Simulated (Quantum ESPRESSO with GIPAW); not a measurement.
# C2H8BN: from the crystal structure to its NMR spectrum

Aim: the magnetic shielding of every site in C2H8BN.

Program: Quantum ESPRESSO with GIPAW 8.0dev (patched build). Level of theory: DFT, PBEsol, plane-wave PAW (pslibrary 1.0.0 recipes), scalar-relativistic, GIPAW; a patched development version of the program. Results are calculated unless marked as measured.

### 1. Set-up

The cell holds 24 atoms: 2 N, 4 C, 2 B and 16 H. Cell: a = 5.833 Å, b = 6.029 Å, c = 6.240 Å, α = 80.4°, β = 81.5°, γ = 65.9°.

The cell is an entry of the Crystallography Open Database; it need not be the form that is stable at ambient conditions.

This structure had its atoms relaxed beforehand (DFT, PBEsol, plane-wave PAW (pslibrary 1.0.0 recipes), Quantum ESPRESSO with GIPAW), starting from the database entry, since shieldings follow bond lengths closely.

### 2. Self-consistent run

First the ground state. The response equations take the occupied wavefunctions as exact, so conv_thr is set much tighter than for an energy. A few empty states are carried so that the solver misses no level; the response is solved without them. The mesh has a spacing of 0.40 Å⁻¹ at most. The PAW files were made with ld1.x from the pslibrary 1.0.0 recipes, with GIPAW reconstruction switched on.

The input, scf.in:

```
&control
  calculation = 'scf'
  prefix = 'x'
  outdir = './tmp/'
  pseudo_dir = './'
/
&system
  ibrav = 0
  nat = 24
  ntyp = 4
  ecutwfc = 55
  ecutrho = 340
  nbnd = 28
/
&electrons
  conv_thr = 1.0d-10
  mixing_beta = 0.7
  electron_maxstep = 100
/
ATOMIC_SPECIES
  N 14.007 N.pbesol-n-kjpaw_psl.1.0.0-gipaw.UPF
  C 12.011 C.pbesol-n-kjpaw_psl.1.0.0-gipaw.UPF
  B 10.810 B.pbesol-n-kjpaw_psl.1.0.0-gipaw.UPF
  H 1.008 H.pbesol-kjpaw_psl.1.0.0-gipaw.UPF
CELL_PARAMETERS angstrom
  5.83300000 0.00000000 0.00000000
  2.45778943 5.50528039 0.00000000
  0.91877607 0.73274544 6.12833865
ATOMIC_POSITIONS crystal
  N 0.52392330 0.85836014 0.15641468
  N 0.47607670 0.14163986 0.84358532
  C 0.76570280 0.67433135 0.22789190
  C 0.23429720 0.32566865 0.77210810
  C 0.31692592 0.83477853 0.31142220
  C 0.68307408 0.16522147 0.68857780
  B 0.51356503 0.13024132 0.09441063
  B 0.48643497 0.86975868 0.90558937
  H 0.33083770 0.27800707 0.18786385
  H 0.66916230 0.72199293 0.81213615
  H 0.71333122 0.14090045 0.11572271
  H 0.28666878 0.85909955 0.88427729
  H 0.79116693 0.70205274 0.39191300
  H 0.20883307 0.29794726 0.60808700
  H 0.92167265 0.69049399 0.11323296
  H 0.07832735 0.30950601 0.88676704
  H 0.76883162 0.48913037 0.23383379
  H 0.23116838 0.51086963 0.76616621
  H 0.31722192 0.65079615 0.31651862
  H 0.68277808 0.34920385 0.68348138
  H 0.13551392 0.97214469 0.25920156
  H 0.86448608 0.02785531 0.74079844
  H 0.34020622 0.86159123 0.47649597
  H 0.65979378 0.13840877 0.52350403
K_POINTS automatic
  3 3 3 0 0 0
```

Started as:

```console
$ mpirun -np 8 pw.x -nk 8 -in scf.in > scf.out
```

Output:

```text
[...]
as large as its charge; the limit is 4.5
     Functions over the limit replaced by smooth ones with the moment of the charge, as mend_augmentation asks: 2
     This moves results (see INPUT_PW). Waves and levels in the save fit builds from 8.0dev_s219 on
     using ibrav=0 with symmetry is DISCOURAGED, use correct ibrav instead

     bravais-lattice index     =            0
     lattice parameter (alat)  =      11.0228  a.u.
     unit-cell volume          =    1328.0388 (a.u.)^3
     number of atoms/cell      =           24
     number of atomic types    =            4
     number of electrons       =        48.00
     number of Kohn-Sham states=           28
     kinetic-energy cutoff     =      55.0000  Ry
     charge density cutoff     =     340.0000  Ry
     scf convergence threshold =      1.0E-10
     mixing beta               =       0.7000
     number of iterations used =            8  plain     mixing
     Exchange-correlation= SLA-PW-PSX-PSC
                           (   1   4  10   8   0   0   0)
[...]
N                 5.00    14.00700     N ( 1.00)
     C                 4.00    12.01100     C ( 1.00)
     B                 3.00    10.81000     B ( 1.00)
     H                 1.00     1.00800     H ( 1.00)

      2 Sym. Ops., with inversion, found
[...]
number of k points=    14
[...]
Dense  grid:   140617 G-vectors     FFT dimensions: (  72,  72,  72)

     Smooth grid:    73155 G-vectors     FFT dimensions: (  54,  54,  60)

     Check: negative core charge=   -0.000007

     Initial potential from superposition of free atoms

     starting charge      47.9991, renormalised to      48.0000
     Starting wfcs are   48 randomized atomic wfcs

     Self-consistent Calculation

     iteration #  1     ecut=    55.00 Ry     beta= 0.70
     Davidson diagonalization with overlap
     ethr =  1.00E-02,  avg # of iterations =  3.0

     total energy              =    -168.77388586 Ry
     estimated scf accuracy    <       2.10160792 Ry

     iteration #  2     ecut=    55.00 Ry     beta= 0.70
     Davidson diagonalization with overlap
     ethr =  4.38E-03,  avg # of iterations =  2.3

     total energy              =    -169.14072243 Ry
     estimated scf accuracy    <       0.47115445 Ry

     iteration #  3     ecut=    55.00 Ry     beta= 0.70
     Davidson diagonalization with overlap
     ethr =  9.82E-04,  avg # of iterations =  2.0

     total energy              =    -169.23873443 Ry
     estimated scf accuracy    <       0.03088398 Ry

[...]
total energy              =    -169.24552371 Ry
[...]
iteration # 11     ecut=    55.00 Ry     beta= 0.70
     Davidson diagonalization with overlap
     ethr =  4.91E-12,  avg # of iterations =  3.1

     total energy              =    -169.24552371 Ry
     estimated scf accuracy    <          4.3E-10 Ry

     iteration # 12     ecut=    55.00 Ry     beta= 0.70
     Davidson diagonalization with overlap
     ethr =  8.95E-13,  avg # of iterations =  3.1

     The highest empty levels of an scf can be off by 1 eV or more

     End of self-consistent calculation
     [one-electron energies left out]

     highest occupied, lowest unoccupied level (ev):    -0.5941    4.8073

!    total energy              =    -169.24552371 Ry
     total all-electron energy =      -639.497992 Ry
     estimated scf accuracy    <          7.7E-11 Ry

     The total energy is the sum of the following terms:
     one-electron contribution =    -102.92148381 Ry
     hartree contribution      =      66.42306347 Ry
     xc contribution           =     -46.70800645 Ry
     ewald contribution        =     -37.28014753 Ry
     one-center paw contrib.   =     -48.75894939 Ry

     convergence has been achieved in  12 iterations
[...]
JOB DONE.
```

Elapsed: 42 s, on 8 MPI ranks of Arm Neoverse N1, shared host; peak memory 1.5 GiB; 5.5 min of CPU time.

It converged in 12 cycles to an estimated accuracy of 8e-11 Ry, on 14 irreducible k-points.

### 3. GIPAW: job nmr

The job finds the current that a weak uniform field induces (applied as a long wave, q_gipaw) and the field that this current makes at each nucleus. On atoms with p or d valence electrons much of the paramagnetic part arises close to the nucleus, where the PAW partial waves rebuild the true states. pawproj makes the reconstruction use the PAW data sets' own projectors.

The input, nmr.in:

```
&inputgipaw
  job = 'nmr'
  prefix = 'x'
  tmp_dir = './tmp/'
  restart_mode = 'from_scratch'
  verbosity = 'low'
  q_gipaw = 0.01
  spline_ps = .true.
  conv_threshold = 1.0d-11
  use_nmr_macroscopic_shape = .false.
  pawproj(1) = .true.
  pawproj(2) = .true.
  pawproj(3) = .true.
  pawproj(4) = .true.
/
```

Started as:

```console
$ mpirun -np 8 gipaw.x -in nmr.in > nmr.out
```

Output:

```text
[banner, memory and clock lines left out]
[a note of our patched build left out]

     Parallelizing q-star over 1 images

     IMPORTANT: XC functional enforced from input :
     Exchange-correlation= PBESOL
                           (   1   4  10   8   0   0   0)
     Any further DFT definition will be discarded
     Please, verify this is what you really want

     In N.pbesol-n-kjpaw_psl.1.0.0-gipaw.UPF the largest augmentation function (projectors 1 and 4, L = 1) is 9.4 times
     as large as its charge; the limit is 4.5
     Functions over the limit replaced by smooth ones with the moment of the charge, as in the saved run: 2

     Check: negative core charge=   -0.000007
[...]
projs nearly linearly dependent: l=0  n1,n2= 1, 2  s=  0.99970544
[...]
alpha_pv=     35.6932 eV

     spline_ps is .false., expect some extrapolation errors

     q-space interpolation up to    66.00 Rydberg

     GIPAW job: nmr
     NMR macroscopic correction: no
[...]
Computing the magnetic susceptibility     isolve=0    ethr=  0.1000E-10
     Starting from scratch
     k-point #    1 of    14      pool #  1    cpu time:       1.1
[...]
End of magnetic susceptibility calculation

     f-sum rule (1st term):
           -47.1361          0.0166          0.0106
             0.0166        -47.1106          0.0093
             0.0107          0.0092        -47.1148

     f-sum rule (2nd term):
            -0.3268         -0.0164         -0.0107
            -0.0164         -0.3493         -0.0093
            -0.0107         -0.0093         -0.3446

     f-sum rule (should be   -47.4591):
           -47.4629          0.0002         -0.0000
             0.0003        -47.4598         -0.0000
             0.0000         -0.0000        -47.4594

[... susceptibilities left out ...]
     Contributions to the NMR chemical shifts: -------------------------------

     Macroscopic shape contribution in ppm:                    0.00
             0.0000          0.0000          0.0000
             0.0000          0.0000          0.0000
             0.0000          0.0000          0.0000

     Core contribution in ppm:

     Atom  1  N   pos: (  0.910239  0.829783  0.164334)  core sigma:         235.22
     Atom  2  N   pos: (  0.668634  0.239654  0.886298)  core sigma:         235.22
     Atom  3  C   pos: (  1.085735  0.665073  0.239431)  core sigma:         199.99
     Atom  4  C   pos: (  0.493138  0.404364  0.811202)  core sigma:         199.99
     Atom  5  C   pos: (  0.717721  0.826999  0.327190)  core sigma:         199.99
     Atom  6  C   pos: (  0.861152  0.242438  0.723442)  core sigma:         199.99
     Atom  7  B   pos: (  0.583314  0.134784  0.099191)  core sigma:         164.77
     Atom  8  B   pos: (  0.995558  0.934653  0.951442)  core sigma:         164.77
     Atom  9  H   pos: (  0.477570  0.285987  0.197376)  core sigma:           0.00
     Atom 10  H   pos: (  1.101303  0.783450  0.853257)  core sigma:           0.00
     Atom 11  H   pos: (  0.790929  0.147521  0.121582)  core sigma:           0.00
     Atom 12  H   pos: (  0.787944  0.921916  0.929050)  core sigma:           0.00
     Atom 13  H   pos: (  1.148715  0.711841  0.411756)  core sigma:           0.00
     Atom 14  H   pos: (  0.430158  0.357596  0.638876)  core sigma:           0.00
     Atom 15  H   pos: (  1.230455  0.665924  0.118966)  core sigma:           0.00
     Atom 16  H   pos: (  0.348418  0.403513  0.931666)  core sigma:           0.00
     Atom 17  H   pos: (  1.011763  0.491024  0.245673)  core sigma:           0.00
     Atom 18  H   pos: (  0.567110  0.578413  0.804959)  core sigma:           0.00
[...]
Atom 23  H   pos: (  0.778300  0.873042  0.500622)  core sigma:           0.00
     Atom 24  H   pos: (  0.800573  0.196395  0.550010)  core sigma:           0.00

     Bare contribution in ppm:

     Atom  1  N   pos: (  0.910239  0.829783  0.164334)  bare sigma:          46.37
[...]
Atom  2  N   pos: (  0.668634  0.239654  0.886298)  bare sigma:          46.37
[...]
Atom  3  C   pos: (  1.085735  0.665073  0.239431)  bare sigma:         -19.75
[...]
Atom  4  C   pos: (  0.493138  0.404364  0.811202)  bare sigma:         -19.75
[...]
Atom  5  C   pos: (  0.717721  0.826999  0.327190)  bare sigma:         -19.39
[...]
Atom  6  C   pos: (  0.861152  0.242438  0.723442)  bare sigma:         -19.39
[...]
Atom  7  B   pos: (  0.583314  0.134784  0.099191)  bare sigma:         -44.79
[...]
Atom  8  B   pos: (  0.995558  0.934653  0.951442)  bare sigma:         -44.79
[...]
Atom  9  H   pos: (  0.477570  0.285987  0.197376)  bare sigma:          20.82
[...]
Atom 10  H   pos: (  1.101303  0.783450  0.853257)  bare sigma:          20.82
[...]
Atom 11  H   pos: (  0.790929  0.147521  0.121582)  bare sigma:          20.60
[...]
Atom 12  H   pos: (  0.787944  0.921916  0.929050)  bare sigma:          20.60
[...]
Atom 13  H   pos: (  1.148715  0.711841  0.411756)  bare sigma:          21.39
[...]
Atom  8  B   pos: (  0.995558  0.934653  0.951442)  para_lq sigma:          -2.68
[...]
Atom  9  H   pos: (  0.477570  0.285987  0.197376)  para_lq sigma:           0.00
[...]
Atom 10  H   pos: (  1.101303  0.783450  0.853257)  para_lq sigma:           0.00
[...]
Atom 11  H   pos: (  0.790929  0.147521  0.121582)  para_lq sigma:           0.00
[...]
Atom 12  H   pos: (  0.787944  0.921916  0.929050)  para_lq sigma:           0.00
[...]
Atom 13  H   pos: (  1.148715  0.711841  0.411756)  para_lq sigma:           0.00
[...]
Atom 14  H   pos: (  0.430158  0.357596  0.638876)  para_lq sigma:           0.00
[...]
Atom 15  H   pos: (  1.230455  0.665924  0.118966)  para_lq sigma:           0.00
[...]
Atom 16  H   pos: (  0.348418  0.403513  0.931666)  para_lq sigma:           0.00
[...]
Atom 17  H   pos: (  1.011763  0.491024  0.245673)  para_lq sigma:           0.00
[...]
Atom 18  H   pos: (  0.567110  0.578413  0.804959)  para_lq sigma:           0.00
[...]
Atom 23  H   pos: (  0.778300  0.873042  0.500622)  para_lq sigma:           0.00
[...]
Atom 24  H   pos: (  0.800573  0.196395  0.550010)  para_lq sigma:           0.00
[...]
Total NMR chemical shifts in ppm: ---------------------------------------
     (adopting the Simpson convention for anisotropy and asymmetry)-----------

     Atom  1  N   pos: (  0.910239  0.829783  0.164334)  Total sigma:         221.90
           240.8905        -16.4644         -9.0044
           -16.3544        213.5778          0.2810
            -9.2661          0.3011        211.2318

     N       1    anisotropy:     42.74    eta:    0.2776
[...]
Atom  2  N   pos: (  0.668634  0.239654  0.886298)  Total sigma:         221.90
[... its tensor is left out ...]
     Atom  3  C   pos: (  1.085735  0.665073  0.239431)  Total sigma:         111.62
           124.5169        -29.7891          6.6327
           -32.8910        114.8369        -12.8497
             9.9043        -15.1197         95.5162

     C       3    anisotropy:     65.62    eta:    0.2461
[...]
Atom  4  C   pos: (  0.493138  0.404364  0.811202)  Total sigma:         111.62
[... its tensor is left out ...]
     Atom  5  C   pos: (  0.717721  0.826999  0.327190)  Total sigma:         112.19
           131.0012         -5.1649        -30.8186
            -1.2269         89.9437         -5.3222
           -34.7338         -2.5668        115.6259

     C       5    anisotropy:     67.18    eta:    0.2268
[...]
Atom  6  C   pos: (  0.861152  0.242438  0.723442)  Total sigma:         112.19
[... its tensor is left out ...]
     Atom  7  B   pos: (  0.583314  0.134784  0.099191)  Total sigma:          85.52
            80.8118         -1.3983         -1.9823
            -1.1245         84.5092         -9.2131
            -2.4156        -10.0846         91.2379

     B       7    anisotropy:     18.96    eta:    0.4382
[...]
Atom  8  B   pos: (  0.995558  0.934653  0.951442)  Total sigma:          85.52
[... its tensor is left out ...]
     Atom  9  H   pos: (  0.477570  0.285987  0.197376)  Total sigma:          21.89
            19.6558          1.6823          1.2525
             0.8634         23.1404         -0.1727
             1.0717         -0.3482         22.8772

     H       9    anisotropy:     -4.50    eta:    0.1305
[...]
Atom 10  H   pos: (  1.101303  0.783450  0.853257)  Total sigma:          21.89
[... its tensor is left out ...]
     Atom 11  H   pos: (  0.790929  0.147521  0.121582)  Total sigma:          21.67
            19.7355          1.2949          0.5054
             2.1441         22.5511         -0.1338
             1.1516         -0.1145         22.7251

     H      11    anisotropy:     -4.37    eta:    0.2317
[...]
Atom 12  H   pos: (  0.787944  0.921916  0.929050)  Total sigma:          21.67
[... its tensor is left out ...]
     Atom 13  H   pos: (  1.148715  0.711841  0.411756)  Total sigma:          22.49
            22.9576         -0.7132          3.9906
            -1.7751         20.4802         -1.0021
             2.6631          0.1631         24.0256

     H      13    anisotropy:      6.85    eta:    0.2934
[...]
Atom 14  H   pos: (  0.430158  0.357596  0.638876)  Total sigma:          22.49
[... its tensor is left out ...]
     Atom 15  H   pos: (  1.230455  0.665924  0.118966)  Total sigma:          21.89
[... its tensor is left out ...]
     Atom 16  H   pos: (  0.348418  0.403513  0.931666)  Total sigma:          21.89
[... its tensor is left out ...]
     Atom 17  H   pos: (  1.011763  0.491024  0.245673)  Total sigma:          22.18
            20.4717         -1.2664          0.0604
            -0.1210         26.7244         -0.2613
             0.2106         -1.1296         19.3361

     H      17    anisotropy:      7.03    eta:    0.2414
[...]
Atom 18  H   pos: (  0.567110  0.578413  0.804959)  Total sigma:          22.18
[... its tensor is left out ...]
     Atom 19  H   pos: (  0.641297  0.653993  0.332545)  Total sigma:          22.18
[... its tensor is left out ...]
     Atom 20  H   pos: (  0.937576  0.415444  0.718088)  Total sigma:          22.18
[... its tensor is left out ...]
     Atom 21  H   pos: (  0.585964  0.950087  0.272326)  Total sigma:          22.10
            25.8751         -3.2956         -0.4453
            -1.6793         20.1920         -0.1363
            -2.0925          1.1240         20.2185

     H      21    anisotropy:      7.48    eta:    0.1388
[...]
Atom 22  H   pos: (  0.992909  0.119350  0.778307)  Total sigma:          22.10
[... its tensor is left out ...]
     Atom 23  H   pos: (  0.778300  0.873042  0.500622)  Total sigma:          22.30
            20.4244         -0.1553         -1.7012
             0.4961         19.3126          1.7007
            -0.3681          2.4235         27.1633

     H      23    anisotropy:      8.25    eta:    0.3101
[...]
Atom 24  H   pos: (  0.800573  0.196395  0.550010)  Total sigma:          22.30
[... its tensor is left out ...]
```

Elapsed: 6.7 min, on 8 MPI ranks; peak memory 1.1 GiB; 54 min of CPU time.

(Part 1 of 2 ends here.)

[Banner, clock, file and message-heading lines were taken out of the pw.x and gipaw.x logs.]

[Logs are printed without paths, hosts, clocks, repeated set-up lines and the standing remarks that a program may print on its own settings, such as how far it seeks lower states.]

[Hosts, paths, dates, database ids (printed as entryN), source tags and the programs' standing remarks are cut or masked in the printed files.]

[Where no reference line passes its bar on scatter, no shift is given, so a measured shift of this compound may stand uncompared.]
